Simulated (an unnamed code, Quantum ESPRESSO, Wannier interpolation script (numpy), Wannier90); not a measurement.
# Ni: Hall conductivities by two programs, part 2 of 2

The same cell of Ni goes through two programs. Which numbers are robust?

unnamed code, and Quantum ESPRESSO with Wannier90; PBEsol, plane waves, spinors with spin–orbit coupling; Wannier interpolation.

So far. Step 4 (Berry-phase sums): On the meshes from coarse to fine the spin Hall component z:xy at 300 K reads 1305, 1319 and 1317 (hbar/e) S/cm. The last step changes it by under 1 %, so at the Fermi energy the sum has settled for this model. Step 5 (The state with spin–orbit coupling, Quantum ESPRESSO): The run ends ferromagnetic, in the typed pattern.

## (7) The interface to Wannier90

Level of this step: PBEsol plane-wave DFT on spinors with spin-orbit coupling, PseudoDojo norm-conserving fully relativistic potentials; Wannier functions (Quantum ESPRESSO).

Overlaps between neighbouring points give spreads and the position operator; the spin matrices serve the spin current.

pw2wan.in reads:

```
&inputpp
  outdir = './tmp', prefix = 'w', seedname = 'w'
  write_mmn = .true., write_amn = .true., write_spn = .true., spn_formatted = .true., write_uHu = .true.
/
```

On the command line:

```console
> OMP_NUM_THREADS=1 mpirun -n 4 pw2wannier90.x -in pw2wan.in > pw2wannier90.out
```

Output:

```text
[excerpt: banner, timings and solver notes left out]
[banner, memory and clock lines left out]
     Reading nscf_save data
     ./tmp/w.save/
     IMPORTANT: XC functional enforced from input :
     Exchange-correlation= PBESOL
                           (   1   4  10   8   0   0   0)
     Any further DFT definition will be discarded
     Please, verify this is what you really want
     Reading collected, re-writing distributed wavefunctions
      Spin CASE ( non-collinear )
  Wannier mode is: standalone
  -----------------
  *** Reading nnkp
  -----------------
[...]
0.000000    0.000000    0.000000  0  1  1    1.000000
    0.000000    0.000000    0.000000  1  1  1    1.000000
[... cut ...]
  MMN calculated
  ------------------
  *** Compute  Spin
  ------------------
  Number of local k points =      343
     341     342     343
  SPIN calculated
  ----------------
  *** Compute Orb
  ----------------
  *** Compute  uHu
  Number of local k points =      343
     341     342     343
  uHu calculated
  *** SHC terms are not computed
  ----------------
  *** Write bands
  ----------------
  *** Plot info is not printed
  *** Parity info is not printed
  ------------
  *** Stop pp
  ------------
     Internal routines:
     Internal routines:
```

## (8) Wannier90

Wannier90 first disentangles the subspace, then fixes the gauge.

w.win reads:

```
num_wann = 18
num_bands = 38
exclude_bands = 1-8
dis_win_max = 59.66
dis_froz_max = 21.31
dis_num_iter = 200
dis_conv_tol = 1e-7
dis_mix_ratio = 0.8
num_iter = 200
conv_tol = 1e-6
conv_window = 4
num_print_cycles = 50
guiding_centres = true
spinors = true
spn_formatted = true
write_u_matrices = true
begin projections
f=0.000000,0.000000,0.000000:s;p;d
end projections
begin unit_cell_cart
ang
 0.00000000 1.76193500 1.76193500
 1.76193500 0.00000000 1.76193500
 1.76193500 1.76193500 0.00000000
end unit_cell_cart
begin atoms_frac
Ni 0.00000000 0.00000000 0.00000000
end atoms_frac
mp_grid = 7 7 7
begin kpoints
 0.0000000000 0.0000000000 0.0000000000
 0.0000000000 0.0000000000 0.1428571429
 0.0000000000 0.0000000000 0.2857142857
 ... (the rest of the uniform mesh)
end kpoints
```

On the command line:

```console
> OMP_NUM_THREADS=1 mpirun -n 4 wannier90.x w > wannier90.out
```

Output:

```text
[excerpt: banners, tables of k-points and intermediate centres left out]
                                    SYSTEM
                                    ------
                              Lattice Vectors (Ang)
                    a_1     0.000000   1.761935   1.761935
                    a_2     1.761935   0.000000   1.761935
                    a_3     1.761935   1.761935   0.000000
                   Unit Cell Volume:      10.93955  (Ang^3)
                        Reciprocal-Space Vectors (Ang^-1)
                    b_1    -1.783035   1.783035   1.783035
[...]
 All done: wannier90 exiting
```

Read from the output:

```
gauge-invariant spread : 10.50 Å²
diagonal spread        : 3.51e-5 Å²
off-diagonal spread    : 6.644 Å²
total spread           : 17.14 Å²
```

Interpolated by postw90 (geninterp) along a path through the zone, the model misses the run's bands near the Fermi energy by 14 meV r.m.s. (96 meV at most).

## (9) Interpolation on dense meshes

The same sums are made on Wannier90's model.

A script takes Wannier90's subspace and gauge as they are, with no iterations of its own, and reads the exact spin matrices. Pairs of states closer than 0.02 eV are damped in the spin and orbital sums (the key broadening serves the optics alone). Meshes are rounded to multiples of the Wannier mesh, and the results are averaged over the point group, which imposes its zeros and equalities. Vectors are given as (σ_yz, σ_zx, σ_xy). The axis is that of the majority spin, which the programs print as a positive magnetization (up less down electrons); the magnetic moment of electrons points against their spin, so papers that count along it give the other sign.

berry.in reads:

```
seed = w
model = wannier90
reduce_mesh = true
fermi_energy = 18.31163
temperature = 300
threads = 4
electrons = 10
moments = -0.000 0.000 0.759
meshes = 49 49 49  105 105 105  154 154 154
outer_window = 8.96 59.66
frozen_window = 8.96 21.31
broadening = 0.1
plane = -0.0 -0.5 -0.5  0 1 0  0 0 1
plane_points = 61
node_window = 0.2
node_mesh = 14
```

On the command line:

```console
> python berry.py berry.in
```

Output:

```text
Wannier interpolation of Berry-phase quantities

 bands 38, functions 18, k-points 343 (7 7 7), neighbours 8
 states in the outer window: 22 to 36; frozen: 10 to 12
 subspace: Omega_I = 10.4966 A^2 [...]; least singular value of the projections 2.44e-01; [...]; share on the trial orbitals 0.9727
 total spread 17.1411 A^2
   n      centre (A)                     spread (A^2)
   1    0.0000    0.0000    0.0000     1.3823
   2    0.0000    0.0000    0.0000     1.3923
   3    0.0000    0.0000    0.0000     1.7134
   4    0.0000    0.0000    0.0000     1.7263
   5    0.0000    0.0000    0.0000     1.7133
   6    0.0000    0.0000    0.0000     1.7263
[...]
sums are averaged over 16 operations of the point group (8 with time reversal)
 Fermi level of the model for 10 electrons at 300 K: 18.3299 eV (+18 meV from the typed one)
 model ready after 19 s

 anomalous Hall conductivity at the Fermi level (S/cm)
   mesh            T = 0: yz          zx          xy    |  T: yz          zx          xy       seconds   points summed
   49   49   49          0.0         0.0      2666.8  |         0.0         0.0      2251.0      34.4    117649
  105  105  105          0.0         0.0      2451.8  |         0.0         0.0      2493.0      29.3     98784
  154  154  154          0.0         0.0      2629.7  |         0.0         0.0      2300.6      83.1    286062
 mesh 49 49 49: spin Hall z:xy x:yz y:zx    1308.3    2211.1    2070.5; orbital    1161.7    1265.6    1301.1; Nernst   0.000   0.000  -1.808
 mesh 105 105 105: spin Hall z:xy x:yz y:zx    1322.2    2195.5    2061.1; orbital    1168.4    1264.4    1290.2; Nernst   0.000   0.000  -5.703
 mesh 154 154 154: spin Hall z:xy x:yz y:zx    1316.5    2195.0    2059.1; orbital    1168.0    1269.1    1286.8; Nernst   0.000   0.000  -1.740
 largest part removed by the averaging on the shifted mesh 49 49 49 (noise of model and mesh): ahc 49, shc 46, ohc 49

 at the Fermi level, T = 300 K: states below 10.000, density of states 1.711 /eV a cell
 anomalous Nernst conductivity yz zx xy (A/(m K)):     0.000     0.000    -1.740
 plasma energies xx yy zz (eV):    6.692    6.692    6.665
 spin moment of the model (muB):    0.000    0.000    0.667
 orbital moment about the atoms (muB):   0.0000   0.0000   0.0575
 spin Hall conductivity ((hbar/e) S/cm); rows current, columns field
   x         0.0        0.0        0.0
             0.0        0.0     2195.0
             0.0    -2059.1        0.0
   y         0.0        0.0    -2195.0
             0.0        0.0        0.0
          2059.1        0.0        0.0
   z         0.0     1316.5        0.0
         -1316.5        0.0        0.0
             0.0        0.0        0.0
 orbital (atom-centred) Hall conductivity ((hbar/e) S/cm); rows current, columns field
   x         0.0        0.0        0.0
             0.0        0.0     1269.1
             0.0    -1286.8        0.0
   y         0.0        0.0    -1269.1
             0.0        0.0        0.0
          1286.8        0.0        0.0
   z         0.0     1168.0        0.0
         -1168.0        0.0        0.0
             0.0        0.0        0.0
[...]
curvature map on 61 x 61 points: largest |Omega| x y z (A^2)      729.7      525.5      526.0

 touching points of neighbouring bands within 0.2 eV: 29 found (15 s; the search isn't exhaustive)
    k (fractional)              lower band  E-EF (eV)  Chern number
   0.1073   0.1073  -0.2609       11      -0.014 line or unresolved
  -0.1073  -0.1073   0.2609       11      -0.014 line or unresolved
   0.3668   0.3668   0.0000       11      -0.015       +1
   0.4731   0.4668  -0.0601        8       0.072 line or unresolved
  -0.0054   0.3826   0.3881       10       0.079       -1
   0.3826  -0.0054   0.3881       10       0.079       -1
   0.3682   0.3682   0.2609       11      -0.014 line or unresolved
  -0.3682  -0.3682  -0.2609       11      -0.014 line or unresolved
  -0.1073  -0.3682   0.0000       11      -0.014 line or unresolved
  -0.3682  -0.1073   0.0000       11      -0.014 line or unresolved
   0.4678   0.4719  -0.0603        8       0.071 line or unresolved
   0.1073   0.3682   0.0000       11      -0.014 line or unresolved
   0.3682   0.1073   0.0000       11      -0.014 line or unresolved
  -0.3668  -0.3668   0.0000       11      -0.015       -1
  -0.3675  -0.0526  -0.4201        9      -0.092 line or unresolved
  -0.0526  -0.3675  -0.4201        9      -0.092 line or unresolved
   0.3673  -0.0528   0.3145        9      -0.093 line or unresolved
  -0.0528   0.3673   0.3145        9      -0.093 line or unresolved
  -0.0442   0.4558   0.5000        8       0.054       -1
   0.4558  -0.0442   0.5000        8       0.054       -1
  -0.4006  -0.0326  -0.3875        9      -0.081       -1
  -0.0326  -0.4006  -0.3875        9      -0.081       -1
  -0.4000  -0.4000   0.0000        8       0.039       +1
   0.3783   0.3783   0.0000       10       0.005 line or unresolved
  -0.3783  -0.3783   0.0000       10       0.005 line or unresolved
   0.0442  -0.4558  -0.5000        8       0.054       +1
  -0.4558   0.0442  -0.5000        8       0.054       +1
   0.4651  -0.4756  -0.0105        8       0.072 line or unresolved
  -0.4756   0.4651  -0.0105        8       0.072 line or unresolved

 done after 186 s
```

Run time: 3.1 min. Hardware: 4 threads; peak memory 0.39 GiB.

The model follows the run's bands within 1.5 eV of the Fermi energy to 14 meV r.m.s. and 96 meV at worst, inside the 50 and 400 meV that were set as limits.

On the meshes from coarse to fine the Hall conductivity along the spin axis at 300 K reads 2251, 2493 and 2301 S/cm. The last step changes it by about 8 %.

On the meshes from coarse to fine the spin Hall component z:xy at 300 K reads 1308, 1322 and 1316 (hbar/e) S/cm. The last step changes it by under 1 %, so at the Fermi energy the sum has settled for this model.

## (10) The two chains compared

Potentials: norm-conserving in the unnamed code, norm-conserving in Quantum ESPRESSO (the same PseudoDojo files). Cutoffs 1070 and 1129.3 eV, self-consistent meshes 10×10×10 and 10×10×10, smearing 0.05 and 0.05 eV.

```csv
quantity,unnamed code,Quantum ESPRESSO
Hall conductivity along the spin axis (S/cm),2306,2301
spin Hall conductivity ((hbar/e) S/cm),1317,1316
"miss along the path near the Fermi energy, r.m.s. (eV)",0.01299,0.0137
```

The runs together. Table of anomalous Hall conductivity by shift of the Fermi energy, zero at the neutral filling:

```csv
shift of the Fermi energy (eV),unnamed code (S/cm),Quantum ESPRESSO (S/cm)
-1.50,-1326,-1351
-1.40,-624,-670
-1.30,-474,-468
-1.20,-698,-682
-1.10,-1104,-1088
-1.00,-1573,-1568
-0.90,-2240,-2286
-0.80,-2762,-2739
-0.65,-2186,-2195
-0.55,-870,-871
-0.45,-460,-462
-0.35,-200,-202
-0.25,120,63.1
-0.15,694,697
-0.05,1876,1890
0.00,2306,2301
0.05,2157,2150
0.15,1493,1499
0.25,1096,1084
0.35,631,625
0.45,341,339
0.55,244,243
0.65,190,189
0.80,138,137
0.90,114,114
1.00,96.8,96.6
1.10,82.9,82.7
1.20,71.9,71.7
1.30,62.9,62.7
1.40,55.5,55.4
1.50,49.3,49.2
```

## (11) By hand

The volume an atom is 10.94 Å³, and its cube root, d = 2.22 Å, serves as a length scale. One conductance quantum over that length gives (e²/h)/d = 3.874×10⁻⁵ S / 2.22×10⁻⁸ cm = 1745 S/cm. The computed 2301 S/cm is 1.32 of that. For a sample with a resistivity of 50 μΩ cm (σ = 2×10⁴ S/cm, a value assumed for the example) the Hall angle would be 2301/20000 = 12 %.

## (12) Summary of results

```json
{
 "Hall conductivity along the spin axis, the unnamed code": "2306 S/cm",
 "Hall conductivity along the spin axis, Quantum ESPRESSO": "2301 S/cm",
 "spin Hall conductivity, the unnamed code": "1317 (hbar/e) S/cm",
 "spin Hall conductivity, Quantum ESPRESSO": "1316 (hbar/e) S/cm"
}
```

In words: The Hall conductivities, 2306 and 2301, differ by 0.22 % of the larger, which lies inside the last mesh step of the sums (192), so no difference between the programs is shown. The spin Hall conductivities, 1317 and 1316, differ by 0.076 % of the larger. A shift of the Fermi energy by ±0.1 eV moves the largest component of the unnamed-code model between 1197 and 2306 S/cm, so doping, disorder or another functional can change it much. Leaving out the off-diagonal position elements (the tight-binding limit) moves the Hall vector by 0.017 %. Over the scan the two curves (xy) lie furthest apart at a shift of -0.25 eV (120 against 63.1), which is 2.0 % of the larger curve's peak. Both models are summed by one script on like meshes, so this tests the states and the Wannier functions, not the sum. The spin operators differ too: projected for the unnamed code, exact for Quantum ESPRESSO. postw90, at 0 K, on coarse meshes and at the typed Fermi energy, gives a Hall vector of (-1, -1, 768) S/cm on 35×35×35 and a spin Hall component z:xy of 1098 on 42×42×42; sums at 0 K on such meshes scatter widely, and this one lies far from the dense value. The self-consistent runs give net moments of 0.72 and 0.72 μB a cell. In the results only the spin Hall component with the spin along the moments is given; where spin–orbit splittings are small, it also hangs on the damping of close pairs (0.02 eV here). Only the intrinsic part is computed; wherever there are carriers, scattering adds side-jump and skew parts of either sign. The typed magnetic state was kept.

Computed beside measured (counted along the magnetisation):

```csv
run,computed (S/cm),measured,ratio
unnamed code,-2306,-646,3.57
Quantum ESPRESSO,-2301,-646,3.56
```

**Verdict.** The last run gives 3.56 of the measured value, a clear miss. The cited paper computes -2203 S/cm itself, close to the value here, so the miss is not peculiar to this run. The direction of the moments in the measurement isn't matched here. Measured values hold side-jump and skew-scattering parts, disorder and temperature, and differ between samples; the intrinsic part is sensitive to where the functional puts states near the Fermi energy.

[Logs and program files are shortened in this print: banners, set-up blocks, solver, clock and traceback lines can be left out without a mark of their own.]

[Logs are printed without paths, hosts, clocks, repeated set-up lines and the standing remarks that a program may print on its own settings, such as how far it seeks lower states.]

[Hosts, paths, dates, database ids (printed as entryN), source tags and the programs' standing remarks are cut or masked in the printed files.]

[Where a cell is said to come from a database of computed structures, the database is the Materials Project.]

[Lattice constants of own cells that a recipe calls measured were typed without a cited source.]

[This study's Quantum ESPRESSO runs used version 7.5.]
